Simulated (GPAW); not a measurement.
## N on a P site in GeP3: the N K absorption edge

What would an atomic-resolution core-loss or X-ray measurement see at and around this defect? System: N on a P site in GeP3.

Main program and level: GPAW 26.7.0; X-ray absorption from dipole matrix elements to empty bands, plane-wave PAW PBE.

## 1. Set-up

The cell holds 16 atoms: 4 Ge, 1 N and 11 P. Cell: a = 7.050 Å, b = 7.050 Å, c = 7.772 Å, α = 63.0°, β = 117.0°, γ = 120.0°. It derives from GeP3. N on a P site, neutral, in a 16-site supercell of GeP3.

## 2. Relaxation

The cell was built by hand, so its atoms are relaxed first: near-edge features follow bond lengths closely.

The input, relax.py:

```python
import numpy as np
from ase import Atoms
from ase.parallel import parprint, paropen
from gpaw import GPAW, PW, FermiDirac, Mixer, MixerDif, setup_paths
from ase.optimize import BFGS

atoms = Atoms('Ge4NP11',
    cell=[[-7.05, 0, 0],
     [3.525, -6.1054791, 0],
     [3.525, -2.0351597, 6.62133333]],
    scaled_positions=[[0.3655, 0.6345, 0.0965],
     [0.8655, 0.1345, 0.5965],
     [0.1345, 0.8655, 0.4035],
     [0.6345, 0.3655, 0.9035],
     [0.374, 0.171, 0.577],
     [0.874, 0.671, 0.077],
     [0.829, 0.626, 0.577],
     [0.329, 0.126, 0.077],
     [0.374, 0.626, 0.577],
     [0.874, 0.126, 0.077],
     [0.671, 0.874, 0.923],
     [0.171, 0.374, 0.423],
     [0.126, 0.329, 0.923],
     [0.626, 0.829, 0.423],
     [0.126, 0.874, 0.923],
     [0.626, 0.374, 0.423]],
    pbc=True)
atoms.calc = GPAW(legacy_gpaw=True, mode=PW(450, force_complex_dtype=True), xc='PBE', setups={},
    kpts={'size': (3, 3, 3), 'gamma': True}, occupations=FermiDirac(0.08),
    charge=0, mixer=Mixer(0.1, 5, 50), maxiter=150,
    convergence={'density': 0.0001, 'eigenstates': 1e-6}, txt='relax.txt')
steps = []
opt = BFGS(atoms, logfile='-')
opt.attach(lambda: steps.append([atoms.get_potential_energy(), float(np.linalg.norm(atoms.get_forces(), axis=1).max())]))
done = opt.run(fmax=0.06, steps=35)
out = dict(done=bool(done), steps=steps, frac=atoms.get_scaled_positions().tolist())
import json
with paropen('out.json', 'w') as f:
    json.dump(out, f)
```

The run is started by

```bash
$ OMP_NUM_THREADS=1 mpirun -n 4 gpaw python relax.py
```

Numbers of over 12 decimals in the logs are rounded to 6 here.

The log of the run:

```text
Input parameters:
  convergence: {density: 0.0001,
                eigenstates: 1e-06}
  kpts: {gamma: True,
         size: (3, 3, 3)}
  maxiter: 150
  mixer: {backend: pulay,
          beta: 0.1,
          method: separate,
          nmaxold: 5,
          weight: 50}
  mode: {ecut: 450.000000,
         force_complex_dtype: True,
         name: pw}
  occupations: {fixmagmom: False,
                name: fermi-dirac,
[...]
<dir> UserWarning: Using symmetrized grid: (40,40,40).

  warnings.warn('Using symmetrized grid: ({},{},{}).\n'.format(*N_c))
      Step     Time          Energy          fmax
BFGS:    0 00:08:01      -81.179683        2.639044
BFGS:    1 00:08:22      -81.897477        2.496561
BFGS:    2 00:08:45      -82.891049        1.472643
BFGS:    3 00:09:04      -82.988540        0.916492
[...]
BFGS:   16 00:12:03      -83.197141        0.068091
BFGS:   17 00:12:16      -83.198066        0.051843
[key lines of the parts left out:]
Converged after 8 iterations.
Dipole moment: (1.975986, -4.782984, 3.881503) |e|*Ang
Free energy:    -83.198066
Fermi level: 7.08827
```

The job ended after 4.7 min (4 MPI ranks of Arm Neoverse V2, shared host; peak memory 0.27 GiB).

In 17 steps the energy fell by 2019 meV (energies extrapolated to zero smearing) and the largest force to 0.052 eV/Å. Atom 5 (N; the text counts from 1, the script from 0) is among those that moved most, by 0.46 Å.

## 3. The field without a hole

The ground state comes first: it tells whether the system has a gap, which decides how the excited electron is treated.

The input, scf.py:

```python
import numpy as np
from ase import Atoms
from ase.parallel import parprint, paropen
from gpaw import GPAW, PW, FermiDirac, Mixer, MixerDif, setup_paths
from gpaw.test import gen
setup_paths.insert(0, '.')
gen('N', name='nch1s', xcname='PBE', corehole=(1, 0, 0), write_xml=True)
from gpaw.mpi import world
world.barrier()

atoms = Atoms('Ge4NP11',
    cell=[[-7.05, 0, 0],
     [3.525, -6.1054791, 0],
     [3.525, -2.0351597, 6.62133333]],
    scaled_positions=[[0.3702938, 0.6301089, 0.1104787],
     [0.868392, 0.1286594, 0.6081247],
     [0.139959, 0.885915, 0.3940029],
     [0.6388935, 0.3797861, 0.8980008],
     [0.3484492, 0.1889106, 0.5079878],
     [0.8742792, 0.6563164, 0.0922421],
     [0.8387113, 0.6204289, 0.5875572],
     [0.349359, 0.1325075, 0.0881106],
     [0.3692748, 0.6204289, 0.5875572],
     [0.8712591, 0.1325075, 0.0881106],
     [0.6586059, 0.8690693, 0.9226232],
     [0.1790331, 0.3508026, 0.4223658],
     [0.1333081, 0.3449451, 0.9216711],
     [0.6330752, 0.8397767, 0.4263738],
     [0.1330866, 0.8690693, 0.9226232],
     [0.5941354, 0.3508026, 0.4223658]],
    pbc=True)
atoms.calc = calc = GPAW(legacy_gpaw=True, mode=PW(450, force_complex_dtype=True), xc='PBE', setups={4: 'nch1s'},
    kpts={'size': (3, 3, 3), 'gamma': True}, occupations=FermiDirac(0.05),
    charge=0, mixer=Mixer(0.1, 5, 50), maxiter=150,
    convergence={'density': 0.0001, 'eigenstates': 1e-6}, txt='scf.txt')
energy = atoms.get_potential_energy() + calc.get_reference_energy()
ef = calc.get_fermi_level()
out = dict(energy=energy, fermi=ef, forces=atoms.get_forces().tolist())
parprint(f'all-electron energy {energy:.4f} eV, Fermi level {ef:.4f} eV')
ev = np.array([[calc.get_eigenvalues(k, s) for k in range(len(calc.get_ibz_k_points()))] for s in range(calc.get_number_of_spins())])
out['homo'], out['lumo'], out['counts'] = ev[ev < ef].max(), ev[ev > ef].min(), sorted(set((ev < ef).sum((0, 2)).tolist()))
out['filled'] = (ev[:, 0] < ef).sum(1).tolist()
import json
with paropen('out.json', 'w') as f:
    json.dump(out, f)
```

The run is started by

```bash
$ OMP_NUM_THREADS=1 mpirun -n 4 gpaw python scf.py
```

The log of the run:

```text
Input parameters:
  convergence: {density: 0.0001,
                eigenstates: 1e-06}
  kpts: {gamma: True,
         size: (3, 3, 3)}
  maxiter: 150
  mixer: {backend: pulay,
          beta: 0.1,
          method: separate,
          nmaxold: 5,
          weight: 50}
  mode: {ecut: 450.000000,
         force_complex_dtype: True,
         name: pw}
  occupations: {fixmagmom: False,
                name: fermi-dirac,
                width: 0.05}
  setups: {4: nch1s}
  xc: PBE

Initialize ...

[... PAW data sets ...]

Reference energy: -332204.323253  # eV

Spin-paired calculation

[... convergence settings ...]
Symmetries present (total): 1
  [... symmetry matrices ...]

27 k-points: 3 x 3 x 3 Monkhorst-Pack grid
14 k-points in the irreducible part of the Brillouin zone
       k-points in crystal coordinates                weights
   0:     0.00000000    0.00000000    0.00000000          1/27
   1:     0.00000000    0.00000000    0.33333333          2/27
   2:     0.00000000    0.33333333   -0.33333333          2/27
   3:     0.00000000    0.33333333    0.00000000          2/27
   4:     0.00000000    0.33333333    0.33333333          2/27
   5:     0.33333333   -0.33333333   -0.33333333          2/27
   6:     0.33333333   -0.33333333    0.00000000          2/27
   7:     0.33333333   -0.33333333    0.33333333          2/27
   8:     0.33333333    0.00000000   -0.33333333          2/27
   9:     0.33333333    0.00000000    0.00000000          2/27
          ...
  13:     0.33333333    0.33333333    0.33333333          2/27

Wave functions: Plane wave expansion
  Cutoff energy: 450.000 eV
  Number of coefficients (min, max): 6170, 6193
  Pulay-stress correction: 0.000000 eV/Ang^3 (de/decut=0.000000)
  Using FFTW library
  Wavefunction extrapolation:
    Improved wavefunction reuse through dual PAW basis

Occupation numbers: Fermi-Dirac:
  width: 0.0500  # eV

Eigensolver
   Davidson(niter=2)

Densities:
  Coarse grid: 35*35*40 grid
  Fine grid: 70*70*80 grid
  Total Charge: 0.000000

Density mixing:
  Method: separate
  Backend: pulay
  Linear mixing parameter: 0.1
  old densities: 5
  Width of damping distribution: 1.1
  Damping of long wavelength oscillations: 50

[... Hamiltonian set-up ...]
Number of atoms: 16
Number of atomic orbitals: 64
Number of bands in calculation: 50
Number of valence electrons: 76
Bands to converge: occupied

... initialized

Initializing position-dependent things.

Density initialized from atomic densities
Creating initial wave functions:
  50 bands from LCAO basis set

                               P
                      Ge
               Ge       P        P
                       N
                 P P     PP

           P        PP       Ge
                      Ge
             P

Atomic positions and initial magnetic moments

Positions:
   0 Ge     0.000000   -4.071959    0.731516    ( 0.0000,  0.0000,  0.0000)
   1 Ge    -3.525000   -2.023158    4.026596    ( 0.0000,  0.0000,  0.0000)
   2 Ge     3.525000   -6.210794    2.608825    ( 0.0000,  0.0000,  0.0000)
   3 Ge    -0.000000   -4.146351    5.945963    ( 0.0000,  0.0000,  0.0000)
   4 N     -0.000000   -2.187226    3.363557    ( 0.0000,  0.0000,  0.0000)
   5 P     -3.525000   -4.194853    0.610766    ( 0.0000,  0.0000,  0.0000)
   6 P     -1.654764   -4.983788    3.890412    ( 0.0000,  0.0000,  0.0000)
[...]
13 P      0.000000   -5.994978    2.823163    ( 0.0000,  0.0000,  0.0000)
  14 P      5.377456   -7.183770    6.108996    ( 0.0000,  0.0000,  0.0000)
  15 P     -1.463236   -3.001400    2.796625    ( 0.0000,  0.0000,  0.0000)

Unit cell:
           periodic     x           y           z      points  spacing
  1. axis:    yes   -7.050000    0.000000    0.000000    35     0.1667
  2. axis:    yes    3.525000   -6.105479    0.000000    35     0.1667
  3. axis:    yes    3.525000   -2.035160    6.621333    40     0.1655

  Lengths:   7.050000   7.050000   7.772358
  Angles:   63.029589 116.970411 120.000000

Effective grid spacing dv^(1/3) = 0.1798

iter:   1   -84.159066
iter:   2   -83.671786   -1.39  -0.99
iter:   3   -83.217436   -1.61  -1.05
iter:   4   -83.155509   -2.67  -1.24
iter:   5   -83.190030   -2.71  -1.41
iter:   6   -83.165055c  -2.84  -1.82
iter:   7   -83.156503c  -2.97  -2.22
iter:   8   -83.152008c  -3.62  -2.47
iter:   9   -83.150660c  -4.35  -2.56
iter:  10   -83.150437c  -4.97  -2.87
iter:  11   -83.150422c  -5.63  -2.97
iter:  12   -83.150368c  -5.73  -3.02
iter:  13   -83.150377c  -6.34c -3.21
iter:  14   -83.150377c  -6.24c -3.34
iter:  15   -83.150361c  -7.12c -3.57
iter:  16   -83.150346c  -6.57c -3.77
iter:  17   -83.150346c  -7.99c -4.30c

Converged after 17 iterations.

Dipole moment: (1.975771, -4.782526, 3.881853) |e|*Ang

Energy contributions relative to reference atoms: (reference = -332204.323253)

Kinetic:        +83.934263
Potential:      -77.784021
External:        +0.000000
XC:             -88.999993
Entropy (-ST):   -0.037724
Local:           -0.281733
SIC:             +0.000000
--------------------------
Free energy:    -83.169209
Extrapolated:   -83.150346

Showing only first 2 kpts
 Kpt  Band  Eigenvalues  Occupancy
  0    36      6.55046    1.99995
  0    37      7.08799    0.94009
  0    38      7.36780    0.00656
  0    39      7.84394    0.00000

  1    36      5.99311    2.00000
  1    37      6.36745    2.00000
  1    38      6.99080    1.72206
  1    39      8.05857    0.00000

Fermi level: 7.08199

No gap
No difference between direct/indirect transitions

Forces in eV/Ang:
  0 Ge    0.00000    0.00574   -0.02571
  1 Ge    0.00004    0.03595   -0.01100
  2 Ge    0.00046    0.00595   -0.01236
  3 Ge   -0.00015   -0.00807   -0.01572
  4 N     0.00087   -0.00254    0.00022
  5 P    -0.00008    0.00073    0.00623
  6 P    -0.00024    0.01570    0.05926
[...]
13 P     0.00003   -0.00578   -0.06187
 14 P     0.01556   -0.03458   -0.02886
 15 P     0.02021    0.02332    0.00386
Scalar-relativistic atomic PBE calculation for N (Nitrogen, Z=7)
Core hole in 1s state (1s occupation: 2.0)
300 radial gridpoints.
|------------------------------------------------|
|------------------------------------------------|
[... the atom generator's iteration count ...]

Energy contributions:
-------------------------
Kinetic:      +54.339986
XC:            -6.566540
Potential:   -102.225710
-------------------------
Total:        -54.452265

state      eigenvalue         ekin         rmax
-----------------------------------------------
1s^2.0 :   -14.137683    22.057244        0.148
2s^2.0 :    -0.682897     2.376541        1.013
2p^3.0 :    -0.260504     1.824138        0.974
-----------------------------------------------
(units: Bohr and Hartree)

Generating PAW setup
Kinetic energy of the core from tauc = 44.141722
Cutoffs:
rc(s)=1.140
rc(p)=1.000
rc(d)=1.090
rc(vbar)=1.120
rc(comp)=1.090
rc(nct)=1.140

Kinetic energy of the core states: 44.114489
Charge: 0.0
Core electrons: 2.0
Valence electrons: 5.0
Pseudo-core charge: 0.012446
Shape function alpha=8.417
Pseudo-electron charge 5.019651
state    eigenvalue         norm
--------------------------------
2s(2) :    -0.682897     1.073459
*s    :     0.317103
2p(3) :    -0.260504     0.953429
*p    :     0.739496
*d    :     0.000000
--------------------------------

Diagonalizing with gridspacing h=0.050

state   all-electron     PAW
-------------------------------
2s:      -0.682897    -0.683965
2p:      -0.260504    -0.262602
*d:                    0.047814
*f:                    0.075943
-------------------------------
all-electron energy -332287.4736 eV, Fermi level 7.0820 eV
```

Run time: 39 s. Hardware: 4 MPI ranks; peak memory 0.29 GiB; 2.6 min of CPU time.

The mesh shows no gap, so the system is treated as a metal and the core electron is put at the Fermi level (neutral cell).

## 4. Cell without a hole, the energy reference

The photon energy needs a difference of total energies, so the cell and mesh of the coming hole run are first run without a hole.

scf.py, as its differences from that of step 3:

```diff
@@ -32,3 +32,3 @@
 atoms.calc = calc = GPAW(legacy_gpaw=True, mode=PW(450, force_complex_dtype=True), xc='PBE', setups={4: 'nch1s'},
-    kpts={'size': (3, 3, 3), 'gamma': True}, occupations=FermiDirac(0.05),
+    kpts={'size': (3, 3, 3), 'gamma': True}, occupations=FermiDirac(0.1),
     charge=0, mixer=Mixer(0.1, 5, 50), maxiter=150,
```

The log of the run:

```text
Input parameters:
  convergence: {density: 0.0001,
                eigenstates: 1e-06}
  kpts: {gamma: True,
         size: (3, 3, 3)}
  maxiter: 150
  mixer: {backend: pulay,
          beta: 0.1,
          method: separate,
          nmaxold: 5,
          weight: 50}
  mode: {ecut: 450.000000,
         force_complex_dtype: True,
         name: pw}
  occupations: {fixmagmom: False,
                name: fermi-dirac,
[...]
2s(2) :    -0.682897     1.073459
*s    :     0.317103
2p(3) :    -0.260504     0.953429
*p    :     0.739496
*d    :     0.000000
--------------------------------

Diagonalizing with gridspacing h=0.050

state   all-electron     PAW
-------------------------------
2s:      -0.682897    -0.683965
2p:      -0.260504    -0.262602
*d:                    0.047814
*f:                    0.075943
-------------------------------
all-electron energy -332287.4775 eV, Fermi level 7.0907 eV
[key lines of the parts left out:]
Converged after 17 iterations.
Dipole moment: (1.975002, -4.782460, 3.881019) |e|*Ang
Free energy:    -83.223831
Fermi level: 7.09075
```

Run time: 39 s. Hardware: 4 MPI ranks; peak memory 0.3 GiB; 2.6 min of CPU time.

Reference energy: -332287.477 eV with the cores included.

[end of part 1 of 3]

[Banner, clock and machine lines of the logs are left out without a mark of their own.]

[Logs are printed without paths, hosts, clocks, repeated set-up lines and the standing remarks that a program may print on its own settings, such as how far it seeks lower states.]

[Hosts, paths, dates, database ids (printed as entryN), source tags and the programs' standing remarks are cut or masked in the printed files.]

[Lists of maxima count a maximum above −3 eV only where it reaches 4 % of the highest in the window and stands out from its surroundings by 2 % of it (1.5 % where it reaches 55 %); shoulders and weaker maxima are passed over, and of the rest the first, up to two pre-edge ones and the few strongest are named.]
